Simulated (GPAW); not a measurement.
# V K ELNES/XANES of VAg3O4 (I-42m) from DFT

Aim: the dependence of the V K near-edge features of VAg3O4 (I-42m) on volume.

Method: X-ray absorption from dipole matrix elements to empty bands, plane-wave PAW LDA+U, in GPAW 26.7.0.

## (1) The starting structure

The structure is tetragonal, space group I-42m (No. 121). Conventional cell: a = 4.979 Å, b = 4.979 Å, c = 9.727 Å, α = 90.00°, β = 90.00°, γ = 90.00°. Nearest to Ag lie 4 O at 2.31 Å. Nearest to Ag lie 4 O at 2.33 Å. V has 4 O at 1.71 Å nearest. Nearest to O lie 1 V at 1.71 Å and 3 Ag at 2.31 to 2.33 Å. Farther neighbours and most contacts between anions are not listed.

Coordinates:

```
Ag V O
1.0
     0.00000    0.00000    9.72710
     4.97950    0.00000    0.00000
     0.00000    4.97950    0.00000
Ag V O
6 2 8
Direct
  0.25000 0.00000 0.50000
  0.75000 0.50000 0.00000
  0.25000 0.50000 0.00000
  0.75000 0.00000 0.50000
  0.50000 0.00000 0.00000
  0.00000 0.50000 0.50000
  0.00000 0.00000 0.00000
  0.50000 0.50000 0.50000
  0.60030 0.30080 0.30080
  0.10030 0.80080 0.80080
  0.39970 0.69920 0.30080
  0.89970 0.19920 0.80080
  0.10030 0.19920 0.19920
  0.60030 0.69920 0.69920
  0.39970 0.30080 0.69920
  0.89970 0.80080 0.19920
```

## (2) Ground state of the crystal

A plain self-consistent run shows whether there is a gap and which moments survive; both decide the set-up of the core-hole run.

The input, scf.py:

```python
import numpy as np
from ase import Atoms
from ase.parallel import parprint, paropen
from gpaw import GPAW, PW, FermiDirac, Mixer, MixerDif, setup_paths
from gpaw.test import gen
setup_paths.insert(0, '.')
gen('V', name='nch1s', xcname='LDA', corehole=(1, 0, 0), write_xml=True)
from gpaw.mpi import world
world.barrier()

atoms = Atoms('Ag6V2O8',
    cell=[[0, 0, 9.7271],
     [4.9795, 0, 0],
     [0, 4.9795, 0]],
    scaled_positions=[[0.25, 0, 0.5],
     [0.75, 0.5, 0],
     [0.25, 0.5, 0],
     [0.75, 0, 0.5],
     [0.5, 0, 0],
     [0, 0.5, 0.5],
     [0, 0, 0],
     [0.5, 0.5, 0.5],
     [0.6003, 0.3008, 0.3008],
     [0.1003, 0.8008, 0.8008],
     [0.3997, 0.6992, 0.3008],
     [0.8997, 0.1992, 0.8008],
     [0.1003, 0.1992, 0.1992],
     [0.6003, 0.6992, 0.6992],
     [0.3997, 0.3008, 0.6992],
     [0.8997, 0.8008, 0.1992]],
    magmoms=[0.0, 0.0, 0.0, 0.0, 0.0, 0.0, 2.0, -2.0, 0.0, 0.0, 0.0, 0.0, 0.0, 0.0, 0.0, 0.0],
    pbc=True)
atoms.calc = calc = GPAW(legacy_gpaw=True, mode=PW(500, force_complex_dtype=True), xc='LDA', setups={'V': ':d,4', 6: 'nch1s:d,4'},
    kpts={'size': (2, 3, 3), 'gamma': True}, occupations=FermiDirac(0.05),
    charge=0, mixer=MixerDif(0.05, 8, 50), maxiter=150,
    convergence={'density': 0.0001, 'eigenstates': 1e-6}, txt='scf.txt')
energy = atoms.get_potential_energy() + calc.get_reference_energy()
ef = calc.get_fermi_level()
out = dict(energy=energy, fermi=ef, forces=atoms.get_forces().tolist(), magmoms=atoms.get_magnetic_moments().tolist())
parprint(f'all-electron energy {energy:.4f} eV, Fermi level {ef:.4f} eV')
ev = np.array([[calc.get_eigenvalues(k, s) for k in range(len(calc.get_ibz_k_points()))] for s in range(calc.get_number_of_spins())])
out['homo'], out['lumo'], out['counts'] = ev[ev < ef].max(), ev[ev > ef].min(), sorted(set((ev < ef).sum((0, 2)).tolist()))
out['filled'] = (ev[:, 0] < ef).sum(1).tolist()
import json
with paropen('out.json', 'w') as f:
    json.dump(out, f)
```

The run is started by

```sh
OMP_NUM_THREADS=1 mpirun -n 4 gpaw python scf.py
```

Numbers of over 12 decimals in the logs are rounded to 6 here.

The log of the run:

```text
Input parameters:
  convergence: {density: 0.0001,
                eigenstates: 1e-06}
  kpts: {gamma: True,
         size: (2, 3, 3)}
  maxiter: 150
  mixer: {backend: pulay,
          beta: 0.05,
          method: difference,
          nmaxold: 8,
          weight: 50}
  mode: {ecut: 500.0,
         force_complex_dtype: True,
         name: pw}
  occupations: {fixmagmom: False,
                name: fermi-dirac,
                width: 0.05}
  setups: {6: nch1s:d,4,
           V: :d,4}

Initialize ...

[... PAW data sets ...]

Reference energy: -934545.661737  # eV

Spin-polarized calculation.
Initial magnetic moment: 0.000000

[... convergence settings ...]
Symmetries present (total): 8
  [... symmetry matrices ...]

18 k-points: 2 x 3 x 3 Monkhorst-Pack grid + [1/4,0.000000,0.000000]
6 k-points in the irreducible part of the Brillouin zone
       k-points in crystal coordinates                weights
   0:     0.00000000    0.00000000    0.00000000          1/18
   1:     0.00000000    0.33333333    0.00000000          4/18
   2:     0.00000000    0.33333333    0.33333333          4/18
   3:     0.50000000    0.00000000    0.00000000          1/18
   4:     0.50000000    0.33333333    0.00000000          4/18
   5:     0.50000000    0.33333333    0.33333333          4/18

Wave functions: Plane wave expansion
  Cutoff energy: 500.000 eV
  Number of coefficients (min, max): 6108, 6136
  Pulay-stress correction: 0.000000 eV/Ang^3 (de/decut=0.000000)
  Using FFTW library
  Wavefunction extrapolation:
    Improved wavefunction reuse through dual PAW basis

Occupation numbers: Fermi-Dirac:
  width: 0.0500  # eV

Eigensolver
   Davidson(niter=2)

Densities:
  Coarse grid: 54*27*27 grid
  Fine grid: 108*54*54 grid
  Total Charge: 0.000000

Density mixing:
  Method: difference
  Backend: pulay
  Linear mixing parameter: 0.05
  old densities: 8
  Width of damping distribution: 1.1
  Damping of long wavelength oscillations: 50

[... Hamiltonian set-up ...]
Number of atoms: 16
Number of atomic orbitals: 130
Number of bands in calculation: 110
Number of valence electrons: 176
Bands to converge: occupied

... initialized

Initializing position-dependent things.

Density initialized from atomic densities
Creating initial wave functions:
  110 bands from LCAO basis set

            O

                  O
         Ag
             Ag   O
            O
             O V
       Ag        O

         Ag
             Ag     O
          O
               Ag
       V

Atomic positions and initial magnetic moments

Positions:
   0 Ag     0.000000    2.489750    2.431775    ( 0.0000,  0.0000,  0.0000)
   1 Ag     2.489750    0.000000    7.295325    ( 0.0000,  0.0000,  0.0000)
   2 Ag     2.489750    0.000000    2.431775    ( 0.0000,  0.0000,  0.0000)
   3 Ag     0.000000    2.489750    7.295325    ( 0.0000,  0.0000,  0.0000)
   4 Ag     0.000000    0.000000    4.863550    ( 0.0000,  0.0000,  0.0000)
   5 Ag     2.489750    2.489750    0.000000    ( 0.0000,  0.0000,  0.0000)
   6 V      0.000000    0.000000    0.000000    ( 0.0000,  0.0000,  2.0000)
[...]
13 O      3.481666    3.481666    5.839178    ( 0.0000,  0.0000,  0.0000)
  14 O      1.497834    3.481666    3.887922    ( 0.0000,  0.0000,  0.0000)
  15 O      3.987584    0.991916    8.751472    ( 0.0000,  0.0000,  0.0000)

Unit cell:
           periodic     x           y           z      points  spacing
  1. axis:    yes    0.000000    0.000000    9.727100    54     0.1801
  2. axis:    yes    4.979500    0.000000    0.000000    27     0.1844
  3. axis:    yes    0.000000    4.979500    0.000000    27     0.1844

  Lengths:   9.727100   4.979500   4.979500
  Angles:   90.000000  90.000000  90.000000

Effective grid spacing dv^(1/3) = 0.1830

iter:   1  -107.807388                   -0.0000
iter:   2  -104.203124   -1.20  -1.17    -0.0000
[...]
iter:  13   -93.901204c  -5.41  -3.51    -0.0000
iter:  14   -93.902140c  -5.24  -3.50    -0.0000
iter:  15   -93.901879c  -5.02  -3.46    +0.0000
iter:  16   -93.901823c  -6.57c -4.01c   +0.0000

Converged after 16 iterations.

Dipole moment: (-0.000000, -0.000000, -0.000000) |e|*Ang

Total magnetic moment: (0.000000, 0.000000, 0.000000)
Local magnetic moments:
   0 Ag ( 0.000000,  0.000000, -0.000000)
   1 Ag ( 0.000000,  0.000000, -0.000000)
   2 Ag ( 0.000000,  0.000000, -0.000000)
   3 Ag ( 0.000000,  0.000000, -0.000000)
   4 Ag ( 0.000000,  0.000000, -0.000000)
   5 Ag ( 0.000000,  0.000000,  0.000000)
   6 V  ( 0.000000,  0.000000,  0.000004)
   7 V  ( 0.000000,  0.000000, -0.000004)
   8 O  ( 0.000000,  0.000000,  0.000002)
   9 O  ( 0.000000,  0.000000, -0.000002)
  10 O  ( 0.000000,  0.000000,  0.000002)
  11 O  ( 0.000000,  0.000000, -0.000002)
  12 O  ( 0.000000,  0.000000, -0.000002)
  13 O  ( 0.000000,  0.000000,  0.000002)
  14 O  ( 0.000000,  0.000000,  0.000002)
  15 O  ( 0.000000,  0.000000, -0.000002)

Energy contributions relative to reference atoms: (reference = -934545.661737)

Kinetic:        +70.981711
Potential:      -81.892635
External:        +0.000000
XC:             -82.797317
Entropy (-ST):   -0.002654
Local:           -0.192255
SIC:             +0.000000
--------------------------
Free energy:    -93.903149
Extrapolated:   -93.901823

Spin contamination: 0.000018 electrons
Showing only first 2 kpts
                      Up                     Down
 Kpt  Band  Eigenvalues  Occupancy  Eigenvalues  Occupancy
  0    86      3.32930    0.99998      3.32930    0.99998
  0    87      3.43107    0.99987      3.43107    0.99987
  0    88      4.03108    0.04506      4.03108    0.04506
  0    89      5.66505    0.00000      5.66505    0.00000

  1    86      3.56571    0.99808      3.56571    0.99808
  1    87      3.63541    0.99231      3.63541    0.99231
  1    88      4.89850    0.00000      4.89850    0.00000
  1    89      6.11612    0.00000      6.11612    0.00000

Fermi level: 3.87839

Gap: 0.396 eV
Transition (v -> c):
  (s=1, k=1, n=87, [0.00, 0.33, 0.00]) -> (s=0, k=0, n=88, [0.00, 0.00, 0.00])
Direct/indirect transitions are different
Direct gap: 0.600 eV
Transition at: (s=1->0, k=0, n=87, [0.00, 0.00, 0.00])

Forces in eV/Ang:
  0 Ag    0.00000    0.00000    0.00005
  1 Ag   -0.00000    0.00000   -0.00005
  2 Ag   -0.00000    0.00000    0.00005
  3 Ag   -0.00000    0.00000   -0.00005
  4 Ag    0.00000    0.00000   -0.00000
  5 Ag    0.00000    0.00000   -0.00000
  6 V     0.00000    0.00000    0.00000
[...]
13 O     0.41182    0.41182    0.44027
 14 O    -0.41182    0.41182   -0.44027
 15 O    -0.40433    0.40433   -0.44021
Scalar-relativistic atomic LDA calculation for V (Vanadium, Z=23)
Core hole in 1s state (1s occupation: 2.0)
600 radial gridpoints.
|------------------------------------------------|
|------------------------------------------------|
[... the atom generator's iteration count ...]

Energy contributions:
-------------------------
Kinetic:     +955.029371
XC:           -43.122236
Potential:  -1858.849044
-------------------------
Total:       -946.941909

state      eigenvalue         ekin         rmax
-----------------------------------------------
1s^2.0 :  -196.597232   257.919670        0.044
2s^2.0 :   -22.085145    45.302139        0.256
2p^6.0 :   -18.478769    44.150141        0.208
3s^2.0 :    -2.565793     9.552670        0.820
3p^6.0 :    -1.615533     8.189495        0.844
3d^3.0 :    -0.197746     4.508086        0.888
4s^2.0 :    -0.178072     0.959169        2.730
4p^0.0 :    -0.056085     0.492748        3.640
-----------------------------------------------
(units: Bohr and Hartree)

Generating PAW setup
Kinetic energy of the core from tauc = 876.584188
Cutoffs:
rc(s)=2.370
rc(p)=2.420
rc(d)=2.210
rc(vbar)=2.310
rc(comp)=2.240
rc(nct)=2.420

Kinetic energy of the core states: 871.344464
Charge: 0.0
Core electrons: 10.0
Valence electrons: 13.0
Pseudo-core charge: 0.000000
Shape function alpha=1.993
Pseudo-electron charge 4.828295
state    eigenvalue         norm
--------------------------------
3s(2) :    -2.565793     0.236428
4s(2) :    -0.178072     1.003464
3p(6) :    -1.615533     0.171625
4p(0) :    -0.056085     0.989693
3d(3) :    -0.197746     0.439587
*d    :     0.802254
--------------------------------

Diagonalizing with gridspacing h=0.050

state   all-electron     PAW
-------------------------------
3s:      -2.565793    -2.566150
3p:      -1.615533    -1.616425
3d:      -0.197746    -0.198316
*f:                    0.067119
-------------------------------
all-electron energy -934639.5636 eV, Fermi level 3.8784 eV
```

Wall time 61 s (4 MPI ranks of Intel Xeon Platinum 8488C (Sapphire Rapids), shared host); peak memory 0.38 GiB.

The mesh shows a gap of 0.40 eV, so the hole is first treated in a charged cell, without the excited electron.

## (3) Cell without a hole, the energy reference

The photon energy needs a difference of total energies, so the cell and mesh of the coming hole run are first run without a hole.

This run holds the same structure in another cell (a 9.727 → 4.979 Å, c 4.979 → 9.727 Å).

scf.py: that of step 2 with these lines changed.

```diff
@@ -11,21 +11,21 @@
 atoms = Atoms('Ag6V2O8',
-    cell=[[0, 0, 9.7271],
-     [4.9795, 0, 0],
-     [0, 4.9795, 0]],
-    scaled_positions=[[0.25, 0, 0.5],
-     [0.75, 0.5, 0],
-     [0.25, 0.5, 0],
-     [0.75, 0, 0.5],
-     [0.5, 0, 0],
-     [0, 0.5, 0.5],
+    cell=[[4.9795, 0, 0],
+     [0, 4.9795, 0],
+     [0, 0, 9.7271]],
+    scaled_positions=[[0, 0.5, 0.25],
+     [0.5, 0, 0.75],
+     [0.5, 0, 0.25],
+     [0, 0.5, 0.75],
+     [0, 0, 0.5],
+     [0.5, 0.5, 0],
      [0, 0, 0],
      [0.5, 0.5, 0.5],
-     [0.6003, 0.3008, 0.3008],
-     [0.1003, 0.8008, 0.8008],
-     [0.3997, 0.6992, 0.3008],
-     [0.8997, 0.1992, 0.8008],
-     [0.1003, 0.1992, 0.1992],
-     [0.6003, 0.6992, 0.6992],
-     [0.3997, 0.3008, 0.6992],
-     [0.8997, 0.8008, 0.1992]],
+     [0.3008, 0.3008, 0.6003],
+     [0.8008, 0.8008, 0.1003],
+     [0.6992, 0.3008, 0.3997],
+     [0.1992, 0.8008, 0.8997],
+     [0.1992, 0.1992, 0.1003],
+     [0.6992, 0.6992, 0.6003],
+     [0.3008, 0.6992, 0.3997],
+     [0.8008, 0.1992, 0.8997]],
     magmoms=[0.0, 0.0, 0.0, 0.0, 0.0, 0.0, 2.0, -2.0, 0.0, 0.0, 0.0, 0.0, 0.0, 0.0, 0.0, 0.0],
@@ -33,3 +33,3 @@
 atoms.calc = calc = GPAW(legacy_gpaw=True, mode=PW(500, force_complex_dtype=True), xc='LDA', setups={'V': ':d,4', 6: 'nch1s:d,4'},
-    kpts={'size': (2, 3, 3), 'gamma': True}, occupations=FermiDirac(0.05),
+    kpts={'size': (3, 3, 2), 'gamma': True}, occupations=FermiDirac(0.02),
     charge=0, mixer=MixerDif(0.05, 8, 50), maxiter=150,
```

The log of the run:

```text
Input parameters:
  convergence: {density: 0.0001,
                eigenstates: 1e-06}
  kpts: {gamma: True,
         size: (3, 3, 2)}
  maxiter: 150
  mixer: {backend: pulay,
          beta: 0.05,
          method: difference,
          nmaxold: 8,
          weight: 50}
  mode: {ecut: 500.0,
         force_complex_dtype: True,
         name: pw}
  occupations: {fixmagmom: False,
                name: fermi-dirac,
[...]
4s(2) :    -0.178072     1.003464
3p(6) :    -1.615533     0.171625
4p(0) :    -0.056085     0.989693
3d(3) :    -0.197746     0.439587
*d    :     0.802254
--------------------------------

Diagonalizing with gridspacing h=0.050

state   all-electron     PAW
-------------------------------
3s:      -2.565793    -2.566150
3p:      -1.615533    -1.616425
3d:      -0.197746    -0.198316
*f:                    0.067119
-------------------------------
all-electron energy -934639.5644 eV, Fermi level 3.8486 eV
[key lines of the parts left out:]
Converged after 16 iterations.
Dipole moment: (-0.000000, -0.000000, -0.000000) |e|*Ang
Free energy:    -93.902662
Fermi level: 3.84860
```

It took 61 s on 4 MPI ranks; peak memory 0.38 GiB; 4 min of CPU time.

Reference energy: -934639.564 eV with the cores included.

(Continued in part 2 of 3.)

[Banner, clock and machine lines of the logs are left out without a mark of their own.]

[Logs are printed without paths, hosts, clocks, repeated set-up lines and the standing remarks that a program may print on its own settings, such as how far it seeks lower states.]

[Hosts, paths, dates, database ids (printed as entryN), source tags and the programs' standing remarks are cut or masked in the printed files.]

[Lists of maxima count a maximum above −3 eV only where it reaches 4 % of the highest in the window and stands out from its surroundings by 2 % of it (1.5 % where it reaches 55 %); shoulders and weaker maxima are passed over, and of the rest the first, up to two pre-edge ones and the few strongest are named.]
